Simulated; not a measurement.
## SiC (P6_3mc): Al_Si, q = 0

One charge state (0) of a substitutional impurity in SiC (P6_3mc), run in a cell of 108 host atoms with 1 Si taken out and 1 Al put in.

Calculated with an electronic-structure code; plane-wave PAW DFT, r2SCAN and HSE06; relaxation and single points of a defect supercell.

This is a report of a sequence of runs, with most program output left out.

In doubt: a hybrid run on one k-point (steps 3, 4), which bears on gaps, levels and energies.

**1. Starting point**

The cell holds 108 atoms: 53 Si, 54 C and 1 Al. Its edges and angles: a = 9.236 Å, b = 9.236 Å, c = 15.108 Å, α = 90.0°, β = 90.0°, γ = 120.0°. It derives from SiC (space group P6_3mc). Nearest the centre at fractional (0.667, 0.667, 0.500): Al101 at 0.00 Å, C71 at 1.89 Å, C107 at 1.89 Å, C59 at 1.89 Å, C104 at 1.89 Å, Si77 at 3.08 Å, Si53 at 3.08 Å, Si5 at 3.08 Å.

Screening for the image-charge correction: ε∞ = (7.09, 7.09, 7.35), ε0 = (10.43, 10.43, 10.95), computed on the host (DFPT, PBEsol, on the r2SCAN cell), and a cell off the functional's own equilibrium shifts the ionic part.

The cell's shortest repeat is 9.2 Å.

Spin is on, and the cell's moment is fixed at 1 μB.

**2. Geometry, r2SCAN**

Random displacements of about 0.05 Å break the site symmetry at the start, so that the relaxation can reach a distorted minimum if there is one. Forces are taken at one point at (¼, ¼, ¼). The electron count is odd, so at least one spin is unpaired; this run locks the moment at 1 μB.

q0_M1.relax/input.yaml

```yaml
crystal:
  lattice:
    - [3.07866498, 0.0, 0.0]
    - [-1.53933249, 2.66620208, 0.0]
    - [0.0, 0.0, 15.1078644]
  atoms:
    - { symbol: Si, position: [0.333333, 0.666667, 0.832985] }
    - { symbol: Si, position: [0.666667, 0.333333, 0.332985] }
    - { symbol: Si, position: [0.666667, 0.333333, 0.666501] }
    - { symbol: Si, position: [0.333333, 0.666667, 0.166501] }
    - { symbol: Si, position: [0.0, 0.0, 0.499722] }
    - { symbol: Si, position: [0.0, 0.0, 0.999722] }
    - { symbol: C, position: [0.0, 0.0, 0.874367] }
    - { symbol: C, position: [0.0, 0.0, 0.374367] }
    - { symbol: C, position: [0.333333, 0.666667, 0.707997] }
    - { symbol: C, position: [0.666667, 0.333333, 0.207997] }
    - { symbol: C, position: [0.666667, 0.333333, 0.541528] }
    - { symbol: C, position: [0.333333, 0.666667, 0.041528] }
  supercell: [3, 3, 1]
  defects: [{ substitution: { at: 100, symbol: Al } }]
basis:
  ecutwfc: 500
  xc_grid: 2
hamiltonian:
  xc: r2scan
  pseudopotentials: { kind: paw, paw: { folder: soft_1 } }
kpoints:
  mp_grid: { grid: [1, 1, 1], shift: [0.25, 0.25, 0.25] }
magnetization:
  spin_polarized: true
  initial_magnetization: 1
  spin_locking: { lock_magnetization: hard }
scf:
  occupations: { method: fixed }
  max_iter: 60
output:
  forces: true
  charged_corrections:
    epsilon: [7.09, 7.09, 7.35]
    static_epsilon: [10.43, 10.43, 10.95]
    defect_position: [0.666667, 0.666667, 0.499722]
relax:
  f_tol: 0.02
  max_steps: 60
  random_displacement: { amplitude: 0.05, seed: 4908 }
checkpoint:
  write: "../q0_M1.relax.run"
  compress: false
  write_wavefunctions: true
  write_every: 100000
```

Command:

```bash
$ dft run input.yaml --threads 8 --pin off --max-ram 18841MiB --backend cpu --events-out ev --progress --plain --runs-dir out
```

Wall time 4.4 min (8 threads of Arm Neoverse V2, shared host); peak memory 5.4 GiB.

The steps of the relaxation:

```tsv
step	energy less that of the first step (eV)	largest force component (eV/Å)
1	0.0000	3.8743
2	-3.1142	1.5705
3	-4.2131	0.1657
4	-4.2231	0.1215
5	-4.2296	0.0473
6	-4.2287	0.1229
7	-4.2304	0.0065
```

Relaxation step 6 was tried and not accepted.

The atoms that moved most (Å, from the sites as typed, ahead of the random displacement):

```tsv
atom	dx	dy	dz	length
C71	-0.091	0.053	0.034	0.111
C104	-0.019	0.015	-0.086	0.089
C107	0.056	0.046	0.034	0.080
C59	-0.012	-0.067	0.033	0.076
Si50	-0.014	0.016	-0.011	0.024
C33	0.014	-0.001	0.019	0.023
C70	-0.015	0.009	-0.015	0.023
Si98	-0.019	0.009	-0.010	0.023
```

The largest force component ends at 0.0065 eV/Å, within the tolerance of 0.02 eV/Å. The energy fell by 4.23 eV, counted from the randomly displaced start.

Neighbours of Al101 at the end:

```tsv
atom	distance (Å)
C59	1.959
C104	1.967
C107	1.967
C71	2.011
Si89	3.055
Si29	3.057
Si50	3.067
Si98	3.072
Si53	3.073
Si5	3.079
Si65	3.093
Si62	3.095
Si51	3.096
Si77	3.097
Si63	3.097
Si99	3.099
```

**3. Relaxing the atoms, HSE06**

A change of functional changes the forces, most of all where a carrier localises, so the structure is relaxed again under HSE06.

q0_M1.hrelax/input.yaml

```yaml
crystal:
  checkpoint: "../q0_M1.relax.run"
  host: checkpoint
basis:
  ecutwfc: 420
  xc_grid: 2
hamiltonian:
  xc: hse06
  pseudopotentials: { kind: paw, paw: { folder: soft_1 } }
kpoints:
  mp_grid: { grid: [1, 1, 1], shift: [0.25, 0.25, 0.25] }
magnetization:
  spin_polarized: true
  initial_magnetization: 1
  spin_locking: { lock_magnetization: hard }
scf:
  occupations: { method: fixed }
  max_iter: 60
output:
  forces: true
  charged_corrections:
    epsilon: [7.09, 7.09, 7.35]
    static_epsilon: [10.43, 10.43, 10.95]
    defect_position: [0.666667, 0.666667, 0.499722]
relax:
  f_tol: 0.03
  max_steps: 40
  escape_saddle: false
checkpoint:
  write: "../q0_M1.hrelax.run"
  compress: false
  write_wavefunctions: true
  write_every: 100000
```

Elapsed: 30 min, on 8 threads; peak memory 6.3 GiB; 3.8 h of CPU time.

Step by step:

```tsv
step	energy less that of the first step (eV)	largest force component (eV/Å)
1	0.0000	0.2612
2	-0.0157	0.2135
3	-0.0249	0.1109
4	-0.0268	0.0286
5	-0.0268	0.0284
```

The atoms that moved most (Å):

```tsv
atom	dx	dy	dz	length
C71	-0.022	0.013	0.015	0.030
Al101	0.020	-0.010	-0.014	0.027
Si63	-0.002	0.002	0.021	0.022
Si77	0.012	0.013	-0.010	0.020
Si65	-0.006	-0.015	-0.010	0.019
C59	-0.002	-0.007	0.006	0.009
Si51	-0.003	0.001	0.008	0.009
Si99	-0.002	0.003	0.008	0.009
```

The largest force component ends at 0.0284 eV/Å, within the tolerance of 0.03 eV/Å. The energy fell by 0.03 eV.

Neighbours of Al101 at the end:

```tsv
atom	distance (Å)
C104	1.953
C59	1.963
C107	1.966
C71	2.067
Si89	3.037
Si29	3.039
Si50	3.057
Si98	3.059
Si53	3.080
Si5	3.084
Si62	3.101
Si51	3.108
Si99	3.109
```

**4. Single point on the relaxed structure**

This run also reports how far each state near the gap is spread, and the spin density at the nuclei.

q0_M1.hybq/input.yaml

```yaml
crystal:
  checkpoint: "../q0_M1.hrelax.run"
  host: checkpoint
basis:
  ecutwfc: 420
  xc_grid: 2
hamiltonian:
  xc: hse06
  pseudopotentials: { kind: paw, paw: { folder: soft_1 } }
kpoints:
  mp_grid: { grid: [1, 1, 1], shift: [0.25, 0.25, 0.25] }
magnetization:
  spin_polarized: true
  initial_magnetization: 1
  spin_locking: { lock_magnetization: hard }
scf:
  occupations: { method: fixed }
  max_iter: 60
output:
  forces: true
  charged_corrections:
    epsilon: [7.09, 7.09, 7.35]
    static_epsilon: [10.43, 10.43, 10.95]
    defect_position: [0.666667, 0.666667, 0.499722]
  eigenvalues: true
  eigenstates: { localisation: true }
  populations: true
  efg: {}
  write_density: true
  write_potential: true
  volumetric_format: npy
checkpoint:
  read: "../q0_M1.hrelax.run"
  write: "../q0_M1.hybq.run"
  compress: false
  write_wavefunctions: false
  write_every: 100000
```

Elapsed: 6.1 min, on 8 threads; peak memory 5.7 GiB; 46 min of CPU time.

States next to the filling edge at the first k-point, on the run's own zero (eigenstates.tsv). The participation number counts the atoms that a state is spread over, of 108; bands count from 0.

```tsv
spin	band	energy (eV)	occupation	participation	largest share on	share
down	209	8.121	1.00	67.7	C59	0.04
down	210	8.193	1.00	61.7	C56	0.04
down	211	8.324	1.00	67.3	C31	0.03
down	212	8.375	1.00	74.6	C43	0.03
down	213	8.437	1.00	63.9	C104	0.05
down	214	8.597	1.00	60.0	C104	0.06
down	215	9.260	0.00	10.9	C71	0.25
down	216	12.296	0.00	100.1	Si64	0.02
down	217	12.304	0.00	100.5	Si4	0.02
down	218	12.593	0.00	96.9	Si75	0.02
down	219	12.603	0.00	95.1	Si87	0.02
up	210	8.127	1.00	65.1	C107	0.05
up	211	8.206	1.00	70.4	C107	0.03
up	212	8.351	1.00	74.5	C43	0.02
up	213	8.407	1.00	68.9	C104	0.04
up	214	8.447	1.00	62.4	C59	0.05
up	215	8.604	1.00	74.2	C104	0.04
up	216	12.290	0.00	100.6	Si64	0.02
up	217	12.296	0.00	100.6	Si4	0.02
up	218	12.588	0.00	96.9	Si75	0.02
up	219	12.596	0.00	95.8	Si27	0.02
up	220	12.850	0.00	105.5	Si87	0.01
```

Under HSE06 at one point at (¼, ¼, ¼), the highest filled state is spin up, spread over 74 of 108 atoms, and the lowest empty one, 0.66 eV above it, is spin down, spread over 11 of 108 atoms.

Löwdin populations of the atoms near the centre, and their excess over far atoms of the same element, which can also hold differences between inequivalent host sites (the log counts sites from 0):

```tsv
atom	distance from the centre (Å)	electrons	excess
Al101	0.04	2.115	-
C59	1.97	5.008	0.054
C107	1.97	5.003	0.049
C104	1.98	5.027	0.073
C71	2.03	4.885	-0.069
Si89	3.07	2.966	0.000
Si29	3.07	2.967	0.000
Si53	3.08	2.962	-0.005
```

The largest moments in the atoms' spheres: C71 0.21, C35 0.07, C47 0.06, C107 0.05, C59 0.05, C69 0.03 μB.

Contact couplings A = (2/3) μ0 ge μB gN μN ρs / (2S h), for each element's most abundant magnetic isotope:

```tsv
atom	isotope	distance from the centre (Å)	contact spin density (e/Å³)	A (MHz)
Al101	27Al	0.04	-0.242	-41.8
C71	13C	2.03	0.145	24.2
Si65	29Si	3.09	-0.181	23.8
Si77	29Si	3.09	-0.175	23.0
Si63	29Si	3.10	-0.157	20.7
Si41	29Si	5.33	-0.0812	10.7
Si29	29Si	3.07	-0.0698	9.2
Si27	29Si	5.33	-0.0635	8.4
C35	13C	4.74	0.0502	8.4
Si39	29Si	5.33	-0.0607	8.0
```

Spin density in the ac plane at fractional y = 0.667, through the centre, with atoms of Si and C and Al within 0.45 Å of it.

Values in units of 1e-2 e/Å³, 13 rows by 16 columns, each cell a mean:
```
 0.0  0.0  0.0  0.0  0.0  0.0  0.0  0.0  0.0  0.0  0.0  0.0  0.0  0.0  0.0  0.0
 0.1  0.0  0.0  0.0  0.0  0.0  0.0  0.0  0.0  0.0  0.1  0.0  0.0  0.0  0.0  0.0
 0.0  0.0  0.0  0.0  0.0  0.0  0.0  0.0  0.0  0.0  0.0  0.0  0.0  0.0  0.0  0.0
 0.0  0.0  0.0  0.0  0.0  0.0  0.0  0.1  0.1  0.0  0.0  0.0  0.0  0.0  0.0  0.0
 0.0  0.0  0.0  0.0  0.0  0.0  0.0  0.0  0.0  0.0 -0.1  0.0  0.0  0.0  0.0  0.0
 0.0  0.2  0.1  0.5  0.2 -0.1  0.0  0.0  1.8  1.8  0.1  0.0  0.4  0.0  0.2  0.1
 0.0  0.1  0.0  0.6  0.5  0.0 -0.3  0.0  2.0  1.9  0.2  0.1  0.4  0.0  0.1  0.2
 0.1  0.0  0.0  0.0  0.2  0.2  0.0  0.0  0.0  0.4  1.3  0.3  0.0  0.0  0.0  0.2
 0.1  0.1  0.0  0.0  0.1  0.2  0.3  0.0  0.1  0.5  0.9  1.5  0.6  0.0  0.1  0.2
 0.0  0.0  0.0  0.0  0.0  0.0  0.0  0.0  0.0  0.0  0.0  0.1  0.0  0.0  0.0  0.0
 0.0  0.0  0.0  0.0  0.0  0.0  0.0  0.0  0.0  0.0  0.0  0.0  0.0  0.0  0.0  0.0
 0.0  0.0  0.0  0.0  0.0  0.0  0.0  0.0  0.0  0.0  0.0  0.0  0.0  0.0  0.0  0.0
 0.0  0.0  0.0  0.0  0.0  0.0  0.0  0.0  0.0  0.0  0.0  0.0  0.0  0.0  0.0  0.0
```
Columns run along a (9.2 Å), rows up along c (15.1 Å). Atoms in or near the plane, at fractional coordinates: Si at (0.00, 0.50), Si at (0.00, 0.00), C at (0.00, 0.87), C at (0.00, 0.37), Si at (0.33, 0.50), Si at (0.33, 0.00), C at (0.33, 0.87), C at (0.33, 0.37), Al at (0.67, 0.50), Si at (0.67, 0.00), C at (0.67, 0.87), C at (0.67, 0.37).

Electrostatic potential energy in the ac plane at fractional y = 0.667, through the centre, with atoms of Si and C and Al within 0.45 Å of it. With pseudopotentials it is smooth inside the atoms' cores, unlike the true potential.

Ten even steps from '0' (-26 eV) to '9' (13 eV), each cell a mean:
```
21589962112799851213899731
57899997557999986568999986
02788983003888971005888850
13776775115776773126766762
99877789999877789999877899
99999999999999999999999999
99988899999988899999988999
99876689999866789999766799
99877789999877789999877899
99999999999999999999999999
46898886457899986667999875
41488851321689857985798722
21589861212799866875799731
57899987557999987678999986
02798883004898972016999850
14776774115876772016766762
99877789999877789899877899
99999999999999999999999999
99988899999988899999988999
99876789999866789998766899
99877789999877889998877899
99999999999999999999999999
46899986447899985457899875
41488851331688841412788722
```
Columns run along a (9.2 Å; values clipped at the 3rd and 97th percentile), rows up along c (15.1 Å). Atoms in or near the plane, at fractional coordinates: Si at (0.00, 0.50), Si at (0.00, 0.00), C at (0.00, 0.87), C at (0.00, 0.37), Si at (0.33, 0.50), Si at (0.33, 0.00), C at (0.33, 0.87), C at (0.33, 0.37), Al at (0.67, 0.50), Si at (0.67, 0.00), C at (0.67, 0.87), C at (0.67, 0.37).

Valence density in the ac plane at fractional y = 0.667, through the centre, with atoms of Si and C and Al within 0.45 Å of it. It is the smooth field of the valence electrons, not physical close to the nuclei.

Ten even steps from '0' (0.1 e/Å³) to '9' (1.6 e/Å³), each cell a mean:
```
11110011111100111111100111
54100013553100014542000025
98410137996310148995211259
87421136886311247885211258
11111111111111111111111111
00011100000011000000011000
00123210000133210000233100
00134310000234310001244210
00011100000011100000111100
00001100000011000000011000
11122211111121100001122211
01222221002221110001122221
11110011111100000000000111
53100013553100013431000125
97310137996210148984101259
87421136886311258985211358
11110111111111112221111111
00001100000011000000011000
00123210000133210000233100
00134310000234310001244210
00011100000111100000111100
00001100000011000000011000
11122211111222211111222211
01222221002222221012222221
```
Columns run along a (9.2 Å), rows up along c (15.1 Å). Atoms in or near the plane, at fractional coordinates: Si at (0.00, 0.50), Si at (0.00, 0.00), C at (0.00, 0.87), C at (0.00, 0.37), Si at (0.33, 0.50), Si at (0.33, 0.00), C at (0.33, 0.87), C at (0.33, 0.37), Al at (0.67, 0.50), Si at (0.67, 0.00), C at (0.67, 0.87), C at (0.67, 0.37).

**5. Results**

| Property | Result |
| --- | --- |
| charge | 0 |
| total moment | 1.00 μB, locked in the input |
| energy gained in the first finished relaxation of this state as set up | 4.23 eV, from the randomly displaced start |
| largest displacement from the ideal sites (HSE06) | 0.14 Å, counted against the far atoms |
| neighbours of Al101 (HSE06) | C 1.95, C 1.96, C 1.97, C 2.07, Si 3.04, Si 3.04, Si 3.06, Si 3.06, Si 3.08, Si 3.08 Å |
| move of Al101 off its site | 0.04 Å |
| highest filled state at the first k-point | spin up, spread over 74 of 108 atoms |
| lowest empty state at the first k-point | 0.66 eV above it, spin down, spread over 11 of 108 atoms |
| largest moment in an atom's sphere | 0.21 μB on C71, 2.0 Å from the centre |
| largest contact hyperfine coupling | -42 MHz (27Al, Al101) |

**Reading.** At charge 0 the cell relaxes by 4.23 eV from its start (a figure that depends in part on that start) in its first finished relaxation; after the last one (HSE06) atoms stand up to 0.14 Å from the ideal sites; at the first k-point the highest filled state is spread over 74 of 108 atoms and the lowest empty one lies 0.66 eV above it. The energy fell by 4.230 eV from the randomly displaced start; against the sites as typed, C71 ends farthest off, by 0.11 Å. Under HSE06, from the first step to the last the energy fell by 0.027 eV, and the largest move was 0.030 Å (C71). Keep in mind: one k-point off the zone centre stands for the whole zone.

[Logs are printed without paths, hosts, clocks, repeated set-up lines and the standing remarks that a program may print on its own settings, such as how far it seeks lower states.]

[Hosts, paths, dates, database ids (printed as entryN), source tags and the programs' standing remarks are cut or masked in the printed files.]

[A defect's name tells the site on which it was built; relaxed atoms can leave that site.]

[For some hosts the program warned that the k-mesh of the response run may be too coarse for force constants and the static dielectric constant; such warnings are not shown here.]
